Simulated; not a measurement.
## Ca3GeO (Pm-3m): a soft mode frozen in

Aim: this structure of Ca3GeO (Pm-3m) is to be tested for unstable modes, and one is followed downhill.

Method: DFT PBEsol, scalar-relativistic, plane waves, PAW; PAW set soft_1.

### Step 1. Set-up

It takes space group Pm-3m (No. 221, cubic). The conventional cell has a = 4.670 Å, b = 4.670 Å, c = 4.670 Å, α = 90.00°, β = 90.00°, γ = 90.00°. Nearest to Ca lie 2 O at 2.33 Å. Nearest to Ge lie 12 Ca at 3.30 Å. Nearest to O lie 6 Ca at 2.33 Å. Farther neighbours and most contacts between anions are not listed.

### Step 2. The dispersion

The cell comes from relaxations at this level that are not shown. Stability and thermal properties need the whole zone. Linear response on a 4×4×4 q mesh gives force constants as far as a supercell of that size would.

Input file input.yaml:

```yaml
crystal:
  lattice:
    - [4.6696542731, 0.0, 0.0]
    - [0.0, 4.6696542731, 0.0]
    - [0.0, 0.0, 4.6696542731]
  atoms:
    - { symbol: Ca, position: [0.5, 0.5, 0.0] }
    - { symbol: Ca, position: [0.0, 0.5, 0.5] }
    - { symbol: Ca, position: [0.5, 0.0, 0.5] }
    - { symbol: Ge, position: [0.0, 0.0, 0.0] }
    - { symbol: O, position: [0.5, 0.5, 0.5] }
kpoints:
  mp_grid: { grid: [8, 8, 8] }
hamiltonian:
  xc: pbesol
  pseudopotentials: { kind: paw, paw: { folder: soft_1 }, xc_functional: pbe }
scf:
  occupations: { method: methfessel_paxton, width: 0.2 }
output:
  eigenvalues: true
phonons:
  method: dfpt
  qmesh: [4, 4, 4]
  temperatures: { t_max: 1000, t_step: 50 }
  qpath:
    path:
      - [[0.0, 0.0, 0.0], [0.0, 0.5, 0.0], [0.5, 0.5, 0.0], [0.0, 0.0, 0.0], [0.5, 0.5, 0.5], [0.0, 0.5, 0.0]]
      - [[0.5, 0.5, 0.5], [0.5, 0.5, 0.0]]
    npoints: 10
```

Launch:

```console
dft run input.yaml --threads 4 --pin off --max-ram 10240MiB --backend cpu --events-out ev --progress --plain --runs-dir out
```

Numbers of over 12 decimals in the logs are rounded to 6 here.

The log of the run:

```text
Engine: dft, x86_64-unknown-linux-gnu
Pseudopotentials: kind: paw
Pseudopotential: Ca, paw, valence charge 10, recommended cutoff 420 eV (normal), soft_1/Ca.paw
Pseudopotential: Ge, paw, valence charge 14, recommended cutoff 420 eV (normal), soft_1/Ge.paw
Pseudopotential: O, paw, valence charge 6, recommended cutoff 420 eV (normal), soft_1/O.paw
Functional definition: PBEsol
  exchange = pbesol_x
  correlation = pbesol_c
Crystal: 5 atoms, lattice volume = 101.825 Å³
Basis set: ecut = 420 eV, 1935 PW (Γ), exchange–correlation on 64×64×64 points (8 copies of the dense FFT grid, shifted against one another)
Bands: 30, of which v1, the nominal top of the filled ones, is band 25 counted from 1 (24 counted from 0)
Symmetry: 48 space group operations
k-points: 35 of 512
Non-local potential: Ca, projectors of the file, l = 0: 3, l = 1: 2, l = 2: 2
Non-local potential: Ge, projectors of the file, l = 0: 2, l = 1: 2, l = 2: 3, l = 3: 1
Non-local potential: O, projectors of the file, l = 0: 2, l = 1: 2, l = 2: 1
PAW form: soft (Blöchl's): semilocal exchange-correlation on the pseudo side does not see the compensation charge
PAW frozen core: Ca, regenerated for the run's functional, and the local potential with it (the file was generated under x = pbe(κ = 0.804, μ = 0.219515), c = pbe(β = 0.066725))
PAW frozen core: Ge, regenerated for the run's functional, and the local potential with it (the file was generated under x = pbe(κ = 0.804, μ = 0.219515), c = pbe(β = 0.066725))
PAW frozen core: O, regenerated for the run's functional, and the local potential with it (the file was generated under x = pbe(κ = 0.804, μ = 0.219515), c = pbe(β = 0.066725))
PAW one-centre angular grid: Ca, 110 points (default); XC on 64 Gauss nodes
PAW one-centre angular grid: Ge, 590 points (default); XC on 64 Gauss nodes
PAW one-centre angular grid: O, 110 points (default); XC on 64 Gauss nodes
Initial density: superposition of atomic densities (chi_scale 0.1, normalization cell, long waves kept (reshape's long-wave potential 0.00 eV rms))
Initial wavefunctions: pseudopotential atomic-orbital guess
Functional: x = pbesol(κ = 0.804, μ = 0.123457), c = pbesol(β = 0.046)
SCF iter   1: F=—  HF=-10203.675412 eV  |F-HF|=—  |Δ(HF+E_count)|=         —  Δρ=1.10e-1  dr2=1.30e1  ethr=3.10e-3  ⟨swp⟩=8.5  Hψ=11267  notcnv=0
automatic band count: the SCF goes on with 35 bands, as 30 were too few: they end inside the smearing window of the response
preconditioner: auto → Resta (q_TF=auto, 2.423 Å⁻¹)  ε∞=2.7  [insulator: Δε(μ)=0.201 eV  Ē_g=18.471 eV  σ=0.200 eV  W_gap=0.63  n_scr=26 (ndim 8)  ℏωp=24.4 eV  f_vac=0.000  D(μ)=0.30/eV (n_scr^D=0)  ε∞_Penn≈2.7]
SCF iter   2: F=—  HF=-10201.218471 eV  |F-HF|=—  |Δ(HF+E_count)|=    2.46e0  S|Δr|=    0.00e0  Δρ=2.03e-2  dr2=6.14e-1  ethr=3.10e-3  ⟨swp⟩=3.0  Hψ=2687  notcnv=0  defer=132
preconditioner: auto → Kerker (q_TF=auto, 2.423 Å⁻¹)  [metal: Δε(μ)=0.075 eV  Ē_g=19.206 eV  σ=0.200 eV  W_gap=0.31  n_scr=26 (ndim 8)  ℏωp=24.4 eV  f_vac=0.000  D(μ)=0.13/eV (n_scr^D=0)]
SCF iter   3: F=—  HF=-10201.190144 eV  |F-HF|=—  |Δ(HF+E_count)|=   2.83e-2  S|Δr|=    0.00e0  Δρ=1.06e-2  dr2=2.03e-1  ethr=1.23e-3  ⟨swp⟩=2.0  Hψ=1884  notcnv=0  defer=140
SCF iter   4: F=—  HF=-10201.179658 eV  |F-HF|=—  |Δ(HF+E_count)|=   1.05e-2  S|Δr|=    0.00e0  Δρ=4.30e-3  dr2=4.48e-2  ethr=4.06e-4  ⟨swp⟩=2.1  Hψ=1840  notcnv=0  defer=140
SCF iter   5: F=—  HF=-10201.161138 eV  |F-HF|=—  |Δ(HF+E_count)|=   1.85e-2  S|Δr|=    0.00e0  Δρ=1.99e-3  dr2=8.44e-3  ethr=8.96e-5  ⟨swp⟩=2.1  Hψ=2292  notcnv=0  defer=135
SCF iter   6: F=—  HF=-10201.159504 eV  |F-HF|=—  |Δ(HF+E_count)|=   1.63e-3  S|Δr|=    0.00e0  Δρ=6.07e-4  dr2=7.27e-4  ethr=1.69e-5  ⟨swp⟩=2.0  Hψ=1859  notcnv=0  defer=135
SCF iter   7: F=—  HF=-10201.159332 eV  |F-HF|=—  |Δ(HF+E_count)|=   1.72e-4  S|Δr|=    0.00e0  Δρ=2.67e-4  dr2=1.16e-4  ethr=1.45e-6  ⟨swp⟩=2.9  Hψ=1929  notcnv=0  defer=135
SCF iter   8: F=—  HF=-10201.159310 eV  |F-HF|=—  |Δ(HF+E_count)|=   2.20e-5  S|Δr|=    0.00e0  Δρ=4.37e-5  dr2=2.58e-6  ethr=2.31e-7  ⟨swp⟩=2.0  Hψ=1350  notcnv=0  defer=135
SCF iter   9: F=—  HF=-10201.159311 eV  |F-HF|=—  |Δ(HF+E_count)|=   1.97e-6  S|Δr|=    0.00e0  Δρ=9.35e-6  dr2=8.13e-8  ethr=5.16e-9  ⟨swp⟩=2.0  Hψ=1862  notcnv=0  defer=135
SCF iter  10: F=—  HF=-10201.159311 eV  |F-HF|=—  |Δ(HF+E_count)|=   6.21e-8  S|Δr|=    0.00e0  Δρ=2.26e-6  dr2=5.56e-9  ethr=1.63e-10  ⟨swp⟩=2.0  Hψ=1860  notcnv=0  defer=135
[...]
SCF 1 converged in 13 iterations: F = -10201.159311 eV  dr2 = 3.53e-12
  greatest PAW one-centre occupation: 0.998 electrons in one spin orbital (limit 2), on the Ge atom at site 3 (counted from 0), in its partial waves of l = 2
Initial density: read from a saved state, or passed on in memory by an earlier SCF of this step, an earlier step, the calling program or the single point that the run made first
[...]
SCF iter   1: F=—  HF=-10201.159311 eV  |F-HF|=—  |Δ(HF+E_count)|=         —  Δρ=4.37e-7  dr2=1.02e-10  ethr=3.32e-7  ⟨swp⟩=3.1  Hψ=7588  notcnv=0
eigensolver tolerance schedule: the retry pair's looser diagonalisation over-reported the residual by 1634701.46 of it (diagonalisation noise at an unbounded share of the residual, at the tolerance the schedule requests for it); recorded, not acted on — ethr = c·dr2/N_el stays at c = 1.0e-1
preconditioner: auto → Kerker (q_TF=auto, 2.423 Å⁻¹)  [metal: Δε(μ)=0.102 eV  Ē_g=18.381 eV  σ=0.200 eV  W_gap=0.41  n_scr=26 (ndim 8)  ℏωp=24.4 eV  f_vac=0.000  D(μ)=0.12/eV (n_scr^D=0)]
SCF iter   2: F=—  HF=-10201.159311 eV  |F-HF|=—  |Δ(HF+E_count)|=   3.17e-8  S|Δr|=    0.00e0  Δρ=2.00e-7  dr2=2.37e-11  ethr=1.00e-12  ⟨swp⟩=4.1  Hψ=2986  notcnv=0
SCF iter   3: F=—  HF=-10201.159311 eV  |F-HF|=—  |Δ(HF+E_count)|=  3.64e-12  S|Δr|=    0.00e0  Δρ=1.31e-7  dr2=1.04e-11  ethr=1.00e-12  ⟨swp⟩=2.0  Hψ=2064  notcnv=0
SCF iter   4: F=-10201.159311 eV  HF=-10201.159311 eV  |F-HF|=0.00e0  |Δ(HF+E_count)|=  3.64e-12  S|Δr|=    0.00e0  Δρ=7.56e-8  dr2=4.01e-12  ethr=1.00e-12  ⟨swp⟩=2.0  Hψ=2059  notcnv=0
SCF 2 converged in 4 iterations: F = -10201.159311 eV  dr2 = 4.01e-12
k-points: 75 of 512 (irreducible under 8 space group operations, time reversal used)
iter 1 solved again at ethr=1.94e-7 eV; its pass at ethr=3.10e-3 eV (dr2=9.71e-5 eV) is discarded
SCF iter   1: F=—  HF=-10201.159199 eV  |F-HF|=—  |Δ(HF+E_count)|=         —  Δρ=6.61e-6  dr2=5.21e-8  ethr=1.94e-7  ⟨swp⟩=3.0  Hψ=13769  notcnv=0  defer=218
[...]
SCF 3 converged in 5 iterations: F = -10201.159198 eV  dr2 = 2.85e-11
NSCF: frozen V_eff on 20 k-points
NSCF: frozen V_eff on 35 k-points
[...]
DFPT response loops at q = (0, 0, 0) (fractional): preconditioner auto → Kerker (q_TF=auto, 2.423 Å⁻¹) (partly filled bands, converged f_vac=0.000); β = 1.00, the filter's whole step (`scf.mixing.beta` (0.50) is not read by the response loops under this deck's `scf.mixing.preconditioner`; to damp them name `kerker` or `kerker_dos`, under which they read `scf.mixing.beta`, and type it under 1.00, their step now; both keys bind the ground state too); Broyden in place of MSR1
NSCF: frozen V_eff on 400 k-points
DFPT response loops at q = (0, 0, 0.25) (fractional): mixed as the last ones told, above
NSCF: frozen V_eff on 250 k-points
DFPT response loops at q = (0, 0, -0.5) (fractional): mixed as the last ones told, above
NSCF: frozen V_eff on 640 k-points
DFPT response loops at q = (0, 0.25, 0.25) (fractional): mixed as the last ones told, above
NSCF: frozen V_eff on 400 k-points
DFPT response loops at q = (0, 0.25, -0.5) (fractional): mixed as the last ones told, above
NSCF: frozen V_eff on 250 k-points
DFPT response loops at q = (0, -0.5, -0.5) (fractional): mixed as the last ones told, above
NSCF: frozen V_eff on 1024 k-points
DFPT response loops at q = (0.25, 0.25, 0.25) (fractional): mixed as the last ones told, above
NSCF: frozen V_eff on 640 k-points
DFPT response loops at q = (0.25, 0.25, -0.5) (fractional): mixed as the last ones told, above
NSCF: frozen V_eff on 400 k-points
DFPT response loops at q = (0.25, -0.5, -0.5) (fractional): mixed as the last ones told, above
NSCF: frozen V_eff on 250 k-points
DFPT response loops at q = (-0.5, -0.5, -0.5) (fractional): mixed as the last ones told, above
SCF converged after 13 iterations
Stability not checked: this state was not tested for a lower state beside it, because cold or Methfessel-Paxton smearing, or corrected tetrahedra, fill the levels in a way that the test cannot read (fill_not_monotonic; see scf.lower_state_search)
Free energy (F): -10201.159311 eV
Harris-Foulkes:  -10201.159311 eV  (|F-HF|=7.28e-12)
Internal energy: -10201.159784 eV  (E = F + TS)
E sigma→0 (E₀):  -10201.159429 eV
Entropy (-TS):   0.000472 eV (0.094 meV/atom)
Fermi energy:    9.374979 eV
Step filling:    the computed levels leave a gap of 0.0000 eV = 0.0 smearing widths at the electron count; against every level under it full and every level over it empty, smearing changes F+E_penalty+E_count by -0.113 meV and its σ→0 estimate by -0.231 meV
--- Per-component energies (eV) ---
  E_band       = -503.144038
  E_kinetic    = 1028.358168
  E_local      = -4528.728210  (includes V_loc(G=0)·N_el)
  E_nonlocal   = 545.251466
  E_hartree    = 1818.990464
  E_xc         = -524.295003
  E_vxc        = -633.611357  (∫ρ·V_xc dr)
  E_paw        = -4660.432163  (= ΣΔE_a)
  E_vpaw       = -552.395833  (= ΣTr[D̂ρ^β])
  E_aug_tail   = 0.000769  (compensation charges beyond the density's cutoff)
  E_ewald      = -3881.614884
  E_core_change = 1.309609  (= ΣΔE_core)
  E_smearing   = 0.000472  (= −TS)
  E_closure    = 0.000000  (closes the sum)
  Σ components = -10201.159311   (vs F -10201.159311, Δ=0.00e0)
--- Band table (eV; the first three rows and the last of 35) ---
  k-point 0: bands = [... 21 lower, 5.0709, 9.3451, 9.3451, 9.4470, 9.4470, 9.4470, 10.0272, 10.0272, ... 6 higher]
  k-point 1: bands = [... 21 lower, 5.0494, 8.3318, 9.1401, 9.1401, 9.4712, 9.9942, 10.0835, 10.4577, ... 6 higher]
  k-point 2: bands = [... 21 lower, 4.9994, 7.2702, 8.7809, 8.7809, 9.8215, 10.2373, 10.4750, 11.1779, ... 6 higher]
  k-point 34: bands = [... 21 lower, 3.6313, 7.8881, 7.8881, 7.8881, 10.5005, 10.5005, 10.5005, 12.1553, ... 6 higher]
--- Phonons (Γ-DFPT): 4 representative perturbations + reference (Σ response iterations 12) ---
  ASR residual: 2.853e-4 → 0.000e0 eV/Å²; symmetrization residual: 6.030e-6 eV/Å²
  ASR residual per site (eV/Å²): 2.85e-4 2.85e-4 2.85e-4 8.39e-6 1.72e-4
  Γ frequencies (cm⁻¹): 0.00 0.00 0.00 109.05 109.05 109.05 133.11 133.11 133.11 262.45 262.45 262.45 342.46 342.46 342.46
--- Phonons (arbitrary-q DFPT): 10 irreducible q on the 4×4×4 mesh ---
  q = [0.0000, 0.0000, 0.0000] (star 1, of the zone-centre solve; hermiticity 1.33e-6, symmetrization 1.98e-12): -0.00 0.00 0.00 109.05 109.05 109.05 133.11 133.11 133.11 262.45 262.45 262.45 342.46 342.46 342.46
  q = [0.0000, 0.0000, 0.2500] (star 6, 9 solved perturbations in 1560 linear systems a pass and spin channel, the states on 200 of 512 k-point pairs; hermiticity 1.03e-6, symmetrization 2.05e-12): 63.67 63.67 96.91 112.66 112.66 134.37 140.53 140.53 166.39 254.69 254.69 273.01 344.42 344.42 403.63
  q = [0.0000, 0.0000, -0.5000] (star 3, 9 solved perturbations in 975 linear systems a pass and spin channel, the states on 125 of 512 k-point pairs; hermiticity 5.71e-7, symmetrization 1.75e-8): 99.06 99.06 99.17 99.17 128.39 134.74 153.15 153.15 188.32 244.91 244.91 276.00 346.18 346.18 422.61
  q = [0.0000, 0.2500, 0.2500] (star 12, 9 solved perturbations in 2460 linear systems a pass and spin channel, the states on 320 of 512 k-point pairs; hermiticity 4.61e-7, symmetrization 1.72e-13): 75.13 84.90 110.90 111.77 118.92 130.46 141.08 142.04 195.99 238.45 244.63 293.14 344.91 359.91 393.50
  q = [0.0000, 0.2500, -0.5000] (star 12, 15 solved perturbations on 200 of 512 k-point pairs; hermiticity 8.55e-7, symmetrization 3.49e-8): 74.60 100.76 112.98 119.61 120.53 127.93 150.18 150.55 221.65 223.82 231.26 306.18 345.33 367.27 397.80
  q = [0.0000, -0.5000, -0.5000] (star 3, 9 solved perturbations in 975 linear systems a pass and spin channel, the states on 125 of 512 k-point pairs; hermiticity 3.37e-7, symmetrization 1.16e-7): -29.41 102.38 118.00 118.00 146.72 146.72 147.87 147.87 204.08 210.51 244.47 336.42 344.56 380.35 380.35
  q = [0.2500, 0.2500, 0.2500] (star 8, 4 solved perturbations in 1376 linear systems a pass and spin channel, the states on 512 of 512 k-point pairs; hermiticity 5.21e-7, symmetrization 3.63e-12): 76.74 76.74 92.62 114.49 114.49 116.99 175.13 175.13 191.80 233.60 233.60 304.48 362.11 362.11 390.42
  q = [0.2500, 0.2500, -0.5000] (star 12, 9 solved perturbations in 2460 linear systems a pass and spin channel, the states on 320 of 512 k-point pairs; hermiticity 5.86e-7, symmetrization 1.52e-7): 67.46 79.69 85.20 111.25 112.96 119.40 170.83 197.77 215.52 219.26 224.65 313.31 364.61 379.93 389.56
  q = [0.2500, -0.5000, -0.5000] (star 6, 9 solved perturbations in 1560 linear systems a pass and spin channel, the states on 200 of 512 k-point pairs; hermiticity 6.85e-7, symmetrization 1.02e-7): -34.74 71.90 71.90 111.10 117.39 117.39 198.44 198.44 204.23 214.56 228.08 332.15 383.57 383.57 383.90
  q = [-0.5000, -0.5000, -0.5000] (star 1, 4 solved perturbations in 350 linear systems a pass and spin channel, the states on 125 of 512 k-point pairs; hermiticity 1.37e-8, symmetrization 2.45e-9): -40.30 -40.30 -40.30 116.48 116.48 116.48 204.49 204.49 216.97 216.97 216.97 369.69 387.52 387.52 387.52
  sum rule: each row above includes the acoustic sum rule's correction from the zone centre's row sums; it moved no ω² by more than (1.71 cm⁻¹)²
  mesh force constants: q→R imaginary residual 5.84e-19; ASR residual 2.853e-4 → 0.000e0 eV/Å²; symmetrization residual 5.329e-15 eV/Å²
  interpolated dispersion: 62 rows × 15 modes
  density of states and harmonic sums: on the 16×16×16 q-mesh, interpolated from the force constants of a 4×4×4 supercell (no non-analytic term)
  largest difference from the sums on the solved wave vectors: F 4.38e-2 eV, S 5.49e-5 and C_V 1.19e-5 eV/K
  zero-point energy: 0.186386 eV/cell   skipped modes (ω ≤ 0): 36, of them read as no rigid motion or as one in doubt: 33 (1.055e-1 modes/cell left out, lowest -40.30 cm⁻¹)   left out of the sums: 7.08e-3 of the cell's modes: C_V's classical limit lies that fraction below 3 k_B per atom; for a crystal, a wire or a layer, F and S can be off by more, and a phonons.interpolated_qmesh denser along its periods is the remedy for the sampling
```

Elapsed: 13 min, on 4 threads of Intel Xeon Platinum 8488C (Sapphire Rapids), shared host; peak memory 3.9 GiB; 48 min of CPU time.

This step gave:

* volume per atom: 20.36 Å³
* gap on the k-mesh: 0 eV
* sum-rule residual before enforcement: 2.85e-4 eV/Å²
* lowest frequency on the path: -40.30 cm⁻¹
* point group: m-3m
* highest frequency on the path or at a solved wavevector: 422.8 cm⁻¹
* highest optical mode at the zone centre (no LO-TO term): 342.5 cm⁻¹
* lowest optical zone-centre mode: 109.0 cm⁻¹
* lowest mode on the q mesh (acoustic modes at Γ apart): -40.3 cm⁻¹

Frequencies (cm⁻¹) solved at each irreducible wavevector; negative means imaginary. Frequencies by wavevector, by row:

| q in reciprocal lattice units | star | mode 1 | mode 2 | mode 3 | mode 4 | mode 13 | mode 14 | mode 15 |
| --- | --- | --- | --- | --- | --- | --- | --- | --- |
| 0 0 0 | 1 | 0 | 0 | 0 | 109 | 342.5 | 342.5 | 342.5 |
| 0 0 0.25 | 6 | 63.7 | 63.7 | 96.9 | 112.7 | 344.4 | 344.4 | 403.6 |
| 0 0 -0.5 | 3 | 99.1 | 99.1 | 99.2 | 99.2 | 346.2 | 346.2 | 422.6 |
| 0 0.25 0.25 | 12 | 75.1 | 84.9 | 110.9 | 111.8 | 344.9 | 359.9 | 393.5 |
| 0 0.25 -0.5 | 12 | 74.6 | 100.8 | 113 | 119.6 | 345.3 | 367.3 | 397.8 |
| 0 -0.5 -0.5 | 3 | -29.4 | 102.4 | 118 | 118 | 344.6 | 380.4 | 380.4 |
| 0.25 0.25 0.25 | 8 | 76.7 | 76.7 | 92.6 | 114.5 | 362.1 | 362.1 | 390.4 |
| 0.25 0.25 -0.5 | 12 | 67.5 | 79.7 | 85.2 | 111.2 | 364.6 | 379.9 | 389.6 |
| 0.25 -0.5 -0.5 | 6 | -34.7 | 71.9 | 71.9 | 111.1 | 383.6 | 383.6 | 383.9 |
| -0.5 -0.5 -0.5 | 1 | -40.3 | -40.3 | -40.3 | 116.5 | 387.5 | 387.5 | 387.5 |

Interpolated from a 4×4×4 q mesh. Phonon branches along the path, in cm⁻¹:

| point | branch 1 | branch 2 | branch 3 | branch 4 | branch 12 | branch 13 | branch 14 | branch 15 |
| --- | --- | --- | --- | --- | --- | --- | --- | --- |
| Γ | 0 | 0 | 0 | 109 | 262 | 342 | 342 | 342 |
| halfway | 64 | 64 | 97 | 113 | 273 | 344 | 344 | 404 |
| X | 99 | 99 | 99 | 99 | 276 | 346 | 346 | 423 |
| halfway | 75 | 101 | 113 | 120 | 306 | 345 | 367 | 398 |
| M | -29 | 102 | 118 | 118 | 336 | 345 | 380 | 380 |
| halfway | 75 | 85 | 111 | 112 | 293 | 345 | 360 | 394 |
| Γ | 0 | 0 | 0 | 109 | 262 | 342 | 342 | 342 |
| halfway | 77 | 77 | 93 | 114 | 304 | 362 | 362 | 390 |
| R | -40 | -40 | -40 | 116 | 370 | 388 | 388 | 388 |
| halfway | 68 | 80 | 85 | 111 | 313 | 365 | 380 | 390 |
| X | 99 | 99 | 99 | 99 | 276 | 346 | 346 | 423 |
| jump to R | -40 | -40 | -40 | 116 | 370 | 388 | 388 | 388 |
| halfway | -35 | 72 | 72 | 111 | 332 | 384 | 384 | 384 |
| M | -29 | 102 | 118 | 118 | 336 | 345 | 380 | 380 |

Symmetry leaves 10 wavevectors to solve. The lowest mode among them, the acoustic zeros apart, lies at q = (-0.5, -0.5, -0.5) and is imaginary, 40.3i cm⁻¹, so the energy falls along it.

### Step 3. The mode frozen in, largest atomic shift 0 Å

The mode followed lies at q = (-0.5, -0.5, -0.5) with frequency 40.3i cm⁻¹ and is 3-fold degenerate, the softest among the wavevectors solved. At small amplitude the distorted cell has space group no. 74 by a symmetry search on the positions. The undistorted cell that holds it gives the zero of energy on the same k mesh.

System of this step: Ca3GeO. Symmetry: Pm-3m, No. 221, cubic system. The conventional cell has a = 4.670 Å, b = 4.670 Å, c = 4.670 Å, α = 90.00°, β = 90.00°, γ = 90.00°. Ca has 2 O at 2.33 Å nearest. Nearest to Ge lie 12 Ca at 3.30 Å. Nearest to O lie 6 Ca at 2.33 Å. Farther neighbours and most contacts between anions are not listed.

input.yaml, the sections that differ from step 2:

```yaml
crystal:
  lattice:
    - [4.6696542731, 4.6696542731, 0.0]
    - [4.6696542731, 0.0, 4.6696542731]
    - [4.6696542731, 0.0, -4.6696542731]
  atoms:
    - { symbol: Ca, position: [0.5, 0.0, 0.0] }
    - { symbol: Ca, position: [0.5, 0.5, 0.5] }
    - { symbol: Ca, position: [0.5, 0.0, 0.5] }
    - { symbol: Ca, position: [0.5, 0.5, 0.0] }
    - { symbol: Ca, position: [0.0, 0.5, 0.0] }
    - { symbol: Ca, position: [0.0, 0.0, 0.5] }
    - { symbol: Ge, position: [0.0, 0.0, 0.0] }
    - { symbol: Ge, position: [0.0, 0.5, 0.5] }
    - { symbol: O, position: [0.5, 0.25, 0.75] }
    - { symbol: O, position: [0.5, 0.75, 0.25] }
output:
  forces: true
  stress: true
  eigenvalues: true
# kpoints, hamiltonian, scf: as in step 2
# phonons: removed
```

The log of the run:

```text
[...]
Crystal: 10 atoms, lattice volume = 203.650 Å³
Basis set: ecut = 420 eV, 3943 PW (Γ), exchange–correlation on 90×90×90 points (8 copies of the dense FFT grid, shifted against one another)
Bands: 60, of which v1, the nominal top of the filled ones, is band 50 counted from 1 (49 counted from 0)
Symmetry: 96 space group operations
[...]
k-points: 29 of 512
[...]
k-point 0: bands = [... 46 lower, 7.8877, 9.3453, 9.3453, 9.4462, 9.4462, 9.4462, 10.0270, 10.0270, ... 6 higher]
  k-point 1: bands = [... 46 lower, 7.8615, 8.8423, 8.8640, 8.8640, 9.8386, 9.8386, 10.2683, 10.2683, ... 6 higher]
  k-point 2: bands = [... 46 lower, 7.8153, 8.0750, 8.4208, 8.4208, 10.1030, 10.1030, 10.6140, 10.8567, ... 6 higher]
  k-point 28: bands = [... 46 lower, 7.6964, 7.6964, 8.3911, 8.3911, 10.9347, 10.9347, 11.0437, 11.0437, ... 6 higher]
[key lines of the parts left out:]
SCF converged after 10 iterations
Free energy (F): -20402.326729 eV
Fermi energy:    9.378989 eV
P = ⅓ Tr σ = 0.0031 GPa (0.031 kbar)
```

It took 5.3 s on 4 threads; peak memory 0.76 GiB; 20 s of CPU time.

Numbers from this step:

| Quantity | Value |
| --- | --- |
| pressure | 0.003102 GPa |
| energy from the undistorted cell | 0 meV/atom |

The run ends at a pressure of 0.00 GPa.

(Continued in part 2 of 3.)

[Logs are printed without paths, hosts, clocks, repeated set-up lines and the standing remarks that a program may print on its own settings, such as how far it seeks lower states.]

[Hosts, paths, dates, database ids (printed as entryN), source tags and the programs' standing remarks are cut or masked in the printed files.]
